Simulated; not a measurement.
**TiO2 (C2/m): the dielectric response by several routes**

Aim: the electronic dielectric constant of TiO2 (C2/m) by perturbation theory, a sum over states and the RPA step of G0W0.

Main program and level: unnamed code; linear response on LDA, plane waves, PAW.

### Step 1. The starting structure

The structure is monoclinic, space group C2/m (No. 12). The conventional cell has a = 12.307 Å, b = 3.767 Å, c = 6.616 Å, α = 90.00°, β = 106.95°, γ = 90.00°. Nearest to Ti lie 5 O at 1.78 to 2.03 Å. Nearest to Ti lie 6 O at 1.86 to 2.16 Å. Nearest to O lie 3 Ti at 1.86 to 2.16 Å. Nearest to O lie 3 Ti at 1.94 to 2.03 Å. Nearest to O lie 2 Ti at 1.78 to 1.87 Å. Nearest to O lie 3 Ti at 1.96 to 2.16 Å. Farther neighbours and most contacts between anions are not listed.

The cell and positions are those that the Materials Project relaxed with its own functionals (PBE, PBE+U or r2SCAN), kept fixed. This is not the form that TiO2 usually takes at ambient conditions.

### Step 2. Response to a homogeneous field

The response to a uniform field gives ε∞, a yardstick for the screening that GW builds on its mesh.

This step: dielectric response by perturbation theory, LDA, plane waves, PAW; PAW set soft_1.

input.yaml

```yaml
crystal:
  lattice:
    - [6.1535771931, -1.8834685, 0.0]
    - [6.1535771931, 1.8834685, 0.0]
    - [-1.9283261078, 0.0, 6.3289668713]
  atoms:
    - { symbol: Ti, position: [0.804714, 0.804714, 0.716238] }
    - { symbol: Ti, position: [0.099929, 0.099929, 0.710398] }
    - { symbol: Ti, position: [0.195286, 0.195286, 0.283762] }
    - { symbol: Ti, position: [0.900071, 0.900071, 0.289602] }
    - { symbol: O, position: [0.0583525, 0.0583525, 0.369979] }
    - { symbol: O, position: [0.638069, 0.638069, 0.706603] }
    - { symbol: O, position: [0.1328115, 0.1328115, 0.004709] }
    - { symbol: O, position: [0.9416475, 0.9416475, 0.630021] }
    - { symbol: O, position: [0.7365115, 0.7365115, 0.3475] }
    - { symbol: O, position: [0.8671885, 0.8671885, 0.995291] }
    - { symbol: O, position: [0.2634885, 0.2634885, 0.6525] }
    - { symbol: O, position: [0.361931, 0.361931, 0.293397] }
kpoints:
  mp_grid: { grid: [6, 6, 4] }
hamiltonian:
  xc: lda
  pseudopotentials: { kind: paw, paw: { folder: soft_1 }, xc_functional: pbe }
scf:
  occupations: { method: fixed }
dielectric: {}
```

Started as:

```console
$ dft run input.yaml --threads 3 --pin off --max-ram 92160MiB --backend cuda --events-out ev --progress --plain --runs-dir out --devices 1 --max-vram 13GiB
```

Numbers of over 12 decimals in the logs are rounded to 6 here.

The program printed:

```text
GPUs: using 1 of 1 available (devices: 1).
Engine: dft, x86_64-unknown-linux-gnu
Pseudopotentials: kind: paw
Pseudopotential: Ti, paw, valence charge 12, recommended cutoff 420 eV (normal), soft_1/Ti.paw
Pseudopotential: O, paw, valence charge 6, recommended cutoff 420 eV (normal), soft_1/O.paw
Functional definition: SPW92
  exchange = slater_x
  correlation = pw_c
device memory: the entry about to start is reckoned to put 4.5 GiB on a device that reports 39.0 GiB free (of which the cap on the GPU budget leaves the run 13.0 GiB)
GPU FFT provider: cuFFT
GPU libraries: cuBLAS 13.8.2, cuFFT 12.4.0, cuSOLVER 12.3.4
Crystal: 12 atoms, lattice volume = 146.706 Å³
Basis set: ecut = 420 eV, 2869 PW (Γ), exchange–correlation on 90×90×90 points (8 copies of the dense FFT grid, shifted against one another)
Bands: 60, of which v1, the nominal top of the filled ones, is band 48 counted from 1 (47 counted from 0)
Symmetry: 4 space group operations
k-points: 76 of 144 (irreducible under 1 space group operation, time reversal used)
Non-local potential: Ti, projectors of the file, l = 0: 3, l = 1: 2, l = 2: 3, l = 3: 1
Non-local potential: O, projectors of the file, l = 0: 2, l = 1: 2, l = 2: 1
PAW form: soft (Blöchl's): semilocal exchange-correlation on the pseudo side does not see the compensation charge
PAW frozen core: Ti, regenerated for the run's functional, and the local potential with it (the file was generated under x = pbe(κ = 0.804, μ = 0.219515), c = pbe(β = 0.066725))
PAW frozen core: O, regenerated for the run's functional, and the local potential with it (the file was generated under x = pbe(κ = 0.804, μ = 0.219515), c = pbe(β = 0.066725))
PAW one-centre angular grid: Ti, 590 points (default); XC on 64 Gauss nodes
PAW one-centre angular grid: O, 110 points (default); XC on 64 Gauss nodes
Initial density: superposition of atomic densities (chi_scale 0.1, normalization cell, long waves kept (reshape's long-wave potential 0.08 eV rms))
Initial wavefunctions: pseudopotential atomic-orbital guess
GPU buffer pool allocated for 91125 grid points (all kernels)
GPU transforms: local potential and band sums: pruned to the plane-wave sphere, on 45×45×45
Functional: x = slater, c = lda
SCF iter   1: F=—  HF=-14261.517802 eV  |F-HF|=—  |Δ(HF+E_count)|=         —  Δρ=4.91e-2  dr2=4.29e0  ethr=3.10e-3  ⟨swp⟩=3.0  Hψ=13682  notcnv=0  defer=438
preconditioner: auto → Resta (q_TF=auto, 2.542 Å⁻¹)  ε∞=7.6  [insulator: Δε(μ)=2.476 eV  Ē_g=9.528 eV  n_scr=44 (ndim 8)  ℏωp=24.5 eV  f_vac=0.045  ε∞_Penn≈7.6]
SCF iter   2: F=—  HF=-14260.961299 eV  |F-HF|=—  |Δ(HF+E_count)|=   5.57e-1  Δρ=2.95e-2  dr2=1.47e0  ethr=3.10e-3  ⟨swp⟩=3.0  Hψ=7958  notcnv=0  defer=614
SCF iter   3: F=—  HF=-14260.740529 eV  |F-HF|=—  |Δ(HF+E_count)|=   2.21e-1  Δρ=2.35e-2  dr2=1.05e0  ethr=1.53e-3  ⟨swp⟩=2.7  Hψ=6717  notcnv=0  defer=678
SCF iter   4: F=—  HF=-14260.549886 eV  |F-HF|=—  |Δ(HF+E_count)|=   1.91e-1  Δρ=4.88e-3  dr2=5.81e-2  ethr=1.09e-3  ⟨swp⟩=2.9  Hψ=7889  notcnv=0  defer=540
SCF iter   5: F=—  HF=-14260.550535 eV  |F-HF|=—  |Δ(HF+E_count)|=   6.49e-4  Δρ=4.22e-3  dr2=2.94e-2  ethr=6.05e-5  ⟨swp⟩=2.0  Hψ=6172  notcnv=0  defer=760
SCF iter   6: F=—  HF=-14260.549270 eV  |F-HF|=—  |Δ(HF+E_count)|=   1.27e-3  Δρ=2.02e-3  dr2=6.64e-3  ethr=3.06e-5  ⟨swp⟩=2.0  Hψ=6729  notcnv=0  defer=760
SCF iter   7: F=—  HF=-14260.550168 eV  |F-HF|=—  |Δ(HF+E_count)|=   8.98e-4  Δρ=1.16e-3  dr2=2.38e-3  ethr=6.92e-6  ⟨swp⟩=2.0  Hψ=6290  notcnv=0  defer=760
SCF iter   8: F=—  HF=-14260.550458 eV  |F-HF|=—  |Δ(HF+E_count)|=   2.90e-4  Δρ=3.62e-4  dr2=2.77e-4  ethr=2.48e-6  ⟨swp⟩=2.0  Hψ=6211  notcnv=0  defer=760
SCF iter   9: F=—  HF=-14260.549820 eV  |F-HF|=—  |Δ(HF+E_count)|=   6.38e-4  Δρ=2.66e-4  dr2=1.45e-4  ethr=2.89e-7  ⟨swp⟩=2.0  Hψ=6168  notcnv=0  defer=760
SCF iter  10: F=—  HF=-14260.550006 eV  |F-HF|=—  |Δ(HF+E_count)|=   1.86e-4  Δρ=8.07e-5  dr2=1.50e-5  ethr=1.51e-7  ⟨swp⟩=2.0  Hψ=6126  notcnv=0  defer=636
[...]
SCF iter  15: F=—  HF=-14260.550411 eV  |F-HF|=—  |Δ(HF+E_count)|=  2.36e-10  Δρ=1.51e-6  dr2=3.42e-9  ethr=5.69e-12  ⟨swp⟩=2.0  Hψ=6595  notcnv=0  defer=396
SCF iter  16: F=—  HF=-14260.550411 eV  |F-HF|=—  |Δ(HF+E_count)|=  1.00e-10  Δρ=4.65e-7  dr2=3.76e-10  ethr=3.56e-12  ⟨swp⟩=2.0  Hψ=6566  notcnv=0  defer=396
SCF iter  17: F=—  HF=-14260.550411 eV  |F-HF|=—  |Δ(HF+E_count)|=  4.18e-11  Δρ=3.08e-7  dr2=1.65e-10  ethr=1.00e-12  ⟨swp⟩=11.0  Hψ=16031  notcnv=0
SCF iter  18: F=-14260.550411 eV  HF=-14260.550411 eV  |F-HF|=0.00e0  |Δ(HF+E_count)|=  3.64e-12  Δρ=9.38e-8  dr2=1.66e-11  ethr=1.00e-12  ⟨swp⟩=2.0  Hψ=8208  notcnv=0
SCF 1 converged in 18 iterations: F = -14260.550411 eV  dr2 = 1.66e-11
  greatest PAW one-centre occupation: 0.998 electrons in one spin orbital (limit 2), on the Ti atom at site 2 (counted from 0), in its partial waves of l = 0
the response reads at least the filled bands of the reference SCF and the lowest empty band at each k-point, and that SCF's band table does not vouch for those bands. The notice of the band table in this run's record says why
device memory: the entry about to start is reckoned to put 1.2 GiB on a device that reports 42.5 GiB free (of which the cap on the GPU budget leaves the run 12.8 GiB)
NSCF: frozen V_eff on 1 k-points
device memory: the entry about to start is reckoned to put 1.2 GiB on a device that reports 42.5 GiB free (of which the cap on the GPU budget leaves the run 12.8 GiB)
NSCF: frozen V_eff on 1 k-points
device memory: the entry about to start is reckoned to put 1.2 GiB on a device that reports 42.5 GiB free (of which the cap on the GPU budget leaves the run 12.8 GiB)
NSCF: frozen V_eff on 1 k-points
device memory: the entry about to start is reckoned to put 0.1 GiB (of the 0.4 GiB reckoned in all, the device holds 0.3 GiB already) on a device that reports 42.5 GiB free (of which the cap on the GPU budget leaves the run 12.8 GiB)
device memory: the entry about to start is reckoned to put 3.5 GiB (of the 3.8 GiB reckoned in all, the device holds 0.3 GiB already) on a device that reports 42.5 GiB free (of which the cap on the GPU budget leaves the run 12.8 GiB)
DFPT response loops at Γ: preconditioner auto → Resta (q_TF=auto, 2.542 Å⁻¹)  ε∞=4.7 (no band partly filled); β = 1.00, the filter's whole step (`scf.mixing.beta` (0.50) is not read by the response loops at its default; to damp them type it under 1.00, their step now; it binds the ground state too); Broyden in place of MSR1
── the response to a field inside a basis, on 6×6×4 k-points: an SCF that follows is theirs, and a resumed run solves both again ──
device memory: the entry about to start is reckoned to put 0.6 GiB on a device that reports 37.9 GiB free (of which the cap on the GPU budget leaves the run 12.8 GiB)
GPU FFT provider: cuFFT
GPU libraries: cuBLAS 13.8.2, cuFFT 12.4.0, cuSOLVER 12.3.4
Bands: 49, of which v1, the nominal top of the filled ones, is band 48 counted from 1 (47 counted from 0)
k-points: 42 of 144
Initial density: handed on by an earlier stage of this run
Initial wavefunctions: pseudopotential atomic-orbital guess (no wavefunctions were taken with the density)
GPU buffer pool allocated for 91125 grid points (all kernels)
GPU transforms: band sums: pruned to the plane-wave sphere, on 45×45×45
Eigensolver: Dense (42 Hₖ)
SCF iter   1: F=—  HF=-14260.385835 eV  |F-HF|=—  |Δ(HF+E_count)|=         —  Δρ=5.20e-4  dr2=1.11e-4  ethr=1.00e-1
preconditioner: auto → Resta (q_TF=auto, 2.542 Å⁻¹)  ε∞=9.2  [insulator: Δε(μ)=2.694 eV  Ē_g=8.586 eV  n_scr=44 (ndim 8)  ℏωp=24.5 eV  f_vac=0.124  ε∞_Penn≈9.2]
SCF iter   2: F=—  HF=-14260.385849 eV  |F-HF|=—  |Δ(HF+E_count)|=   1.45e-5  Δρ=2.71e-4  dr2=4.60e-5  ethr=1.15e-7
SCF iter   3: F=—  HF=-14260.385859 eV  |F-HF|=—  |Δ(HF+E_count)|=   9.26e-6  Δρ=1.67e-4  dr2=2.67e-5  ethr=4.79e-8
SCF iter   4: F=—  HF=-14260.385855 eV  |F-HF|=—  |Δ(HF+E_count)|=   3.19e-6  Δρ=2.55e-5  dr2=1.01e-6  ethr=2.78e-8
SCF iter   5: F=—  HF=-14260.385855 eV  |F-HF|=—  |Δ(HF+E_count)|=   1.83e-8  Δρ=1.91e-5  dr2=6.63e-7  ethr=1.05e-9
SCF iter   6: F=-14260.385855 eV  HF=-14260.385855 eV  |F-HF|=5.65e-9  |Δ(HF+E_count)|=   5.37e-8  Δρ=4.11e-6  dr2=4.28e-8  ethr=6.91e-10
SCF 1 converged in 6 iterations: F = -14260.385855 eV  dr2 = 4.28e-8
device memory: the entry about to start is reckoned to put 0.1 GiB (of the 0.2 GiB reckoned in all, the device holds 0.2 GiB already) on a device that reports 37.7 GiB free (of which the cap on the GPU budget leaves the run 12.6 GiB)
device memory: the entry about to start is reckoned to put 3.4 GiB on a device that reports 37.6 GiB free (of which the cap on the GPU budget leaves the run 12.6 GiB)
DFPT response loops at Γ: mixed as the last ones told, above
SCF converged after 18 iterations
Free energy (F): -14260.550411 eV
Harris-Foulkes:  -14260.550411 eV  (|F-HF|=0.00e0)
Internal energy: -14260.550411 eV  (E = F + TS)
E sigma→0 (E₀):  -14260.550411 eV
Fermi energy:    5.699984 eV
--- Per-component energies (eV) ---
  E_band       = -1025.832184
  E_kinetic    = 2444.324449
  E_local      = -8201.610954  (includes V_loc(G=0)·N_el)
  E_nonlocal   = 679.082734
  E_hartree    = 3195.407493
  E_xc         = -1021.648142
  E_vxc        = -1301.577786  (∫ρ·V_xc dr)
  E_paw        = -5177.788343  (= ΣΔE_a)
  E_vpaw       = -1036.871755  (= ΣTr[D̂ρ^β])
  E_aug_tail   = 0.006006  (compensation charges beyond the density's cutoff)
  E_ewald      = -6180.402828
  E_core_change = 2.079174  (= ΣΔE_core)
  E_smearing   = -0.000000  (= −TS)
  E_closure    = -0.000000  (closes the sum)
  Σ components = -14260.550411   (vs F -14260.550411, Δ=0.00e0)
--- Band table (eV; the first three rows and the last of 76) ---
  k-point 0: bands = [... 44 lower, 4.9479, 4.9503, 5.3520, 5.5263, 8.3713, 8.7221, 8.9709, 8.9750, ... 8 higher]
  k-point 1: bands = [... 44 lower, 4.9929, 5.0178, 5.2872, 5.3733, 8.4188, 8.7679, 8.9259, 8.9781, ... 8 higher]
  k-point 2: bands = [... 44 lower, 5.0046, 5.0405, 5.1131, 5.2710, 8.4874, 8.7509, 8.9131, 9.0392, ... 8 higher]
  k-point 75: bands = [... 44 lower, 4.8583, 5.2933, 5.4851, 5.5089, 8.6312, 8.7466, 8.8798, 9.0444, ... 8 higher]
--- Dielectric response (ions clamped): 3 representative field directions + reference, inside a basis on a mesh of 144 k-points (Σ response iterations 24) ---
  ε∞ (high-frequency dielectric tensor):
        6.025883     0.000000     0.092897
        0.000000     6.251884     0.000000
        0.092897     0.000000     6.287678
  Born effective charges Z* (e; rows j = field, columns β = displacement):
    site 0:
         5.89440   -0.00000   -0.51892
        -0.00000    5.49923    0.00000
        -0.19388    0.00000    5.86117
    site 1:
         5.51371    0.00000    0.79815
         0.00000    6.42262    0.00000
         0.41726    0.00000    6.41349
    site 2:
         5.89440   -0.00000   -0.51892
        -0.00000    5.49923    0.00000
        -0.19388    0.00000    5.86117
    site 3:
         5.51371    0.00000    0.79815
         0.00000    6.42262    0.00000
         0.41726    0.00000    6.41349
    site 4:
        -5.62324   -0.00000   -0.12446
        -0.00000   -0.99081   -0.00000
        -0.08239   -0.00000   -2.80160
    site 5:
        -2.60796   -0.00000   -0.07645
        -0.00000   -5.37130   -0.00000
        -0.02315   -0.00000   -1.18661
    site 6:
        -0.89103   -0.00000   -0.13702
        -0.00000   -0.98157   -0.00000
        -0.17957   -0.00000   -6.27170
    site 7:
        -5.62324   -0.00000   -0.12446
        -0.00000   -0.99081   -0.00000
        -0.08239   -0.00000   -2.80160
    site 8:
        -2.28587    0.00000    0.05870
         0.00000   -4.57817   -0.00000
         0.06173   -0.00000   -2.01475
    site 9:
        -0.89103   -0.00000   -0.13702
        -0.00000   -0.98157   -0.00000
        -0.17957   -0.00000   -6.27170
    site 10:
        -2.28587    0.00000    0.05870
         0.00000   -4.57817   -0.00000
         0.06173   -0.00000   -2.01475
    site 11:
        -2.60796   -0.00000   -0.07645
        -0.00000   -5.37130   -0.00000
        -0.02315   -0.00000   -1.18661
  Z* charge neutrality: 2.136e-2 e pre-enforcement
  solved inside a basis spanned on kpoints, on 6×6×4 k-points, its susceptibility summed on 8×8×6: ε∞ is read to err by 3.2e-2, Z* by 3.1e-2 e (field_mesh: kpoints solves on kpoints); Z* is corrected for what the basis lacks
```

Run time: 77 s. Hardware: 1 × NVIDIA H100 80GB HBM3 (shared by 6 runs) with 3 threads of AMD EPYC 7R13 (Zen 3), shared host; peak memory 3.6 GiB.

This step gave:

| Item | Value |
| --- | --- |
| stated error of ε∞ | 0.032 |

One over ε∞ averages 0.16, under the quarter of exact exchange in PBE0, which by this rule of thumb may open the gap too far.

High-frequency dielectric tensor:

```
6.03 0.00 0.09
0.00 6.25 0.00
0.09 0.00 6.29
```

Born effective charge (e), principal values of the symmetric part by kind of site:

| atom | atoms with these values | low | middle | high | mean |
| --- | --- | --- | --- | --- | --- |
| Ti1 | 2 | 5.50 | 5.52 | 6.23 | 5.75 |
| Ti2 | 2 | 5.21 | 6.42 | 6.72 | 6.12 |
| O5 | 2 | -5.63 | -2.80 | -0.99 | -3.14 |
| O6 | 2 | -5.37 | -2.61 | -1.18 | -3.06 |
| O7 | 2 | -6.28 | -0.98 | -0.89 | -2.71 |
| O9 | 2 | -4.58 | -2.30 | -2.00 | -2.96 |

In full for O6:

```
-2.61  0.00 -0.08
 0.00 -5.37  0.00
-0.02  0.00 -1.19
```

(Part 1 of 2 ends here.)

[Paths, hosts, dates, memory and timing lines, banners, echoed tables and standing remarks are left out of the program output.]

[Logs are printed without paths, hosts, clocks, repeated set-up lines and the standing remarks that a program may print on its own settings, such as how far it seeks lower states.]

[Runs of the session that timed out or met a known fault of the program may be left out.]

[Cells called generated may have been cut or substituted from an entry of the Crystallography Open Database or the Materials Project.]

[Hosts, paths, dates, database ids (printed as entryN), source tags and the programs' standing remarks are cut or masked in the printed files.]
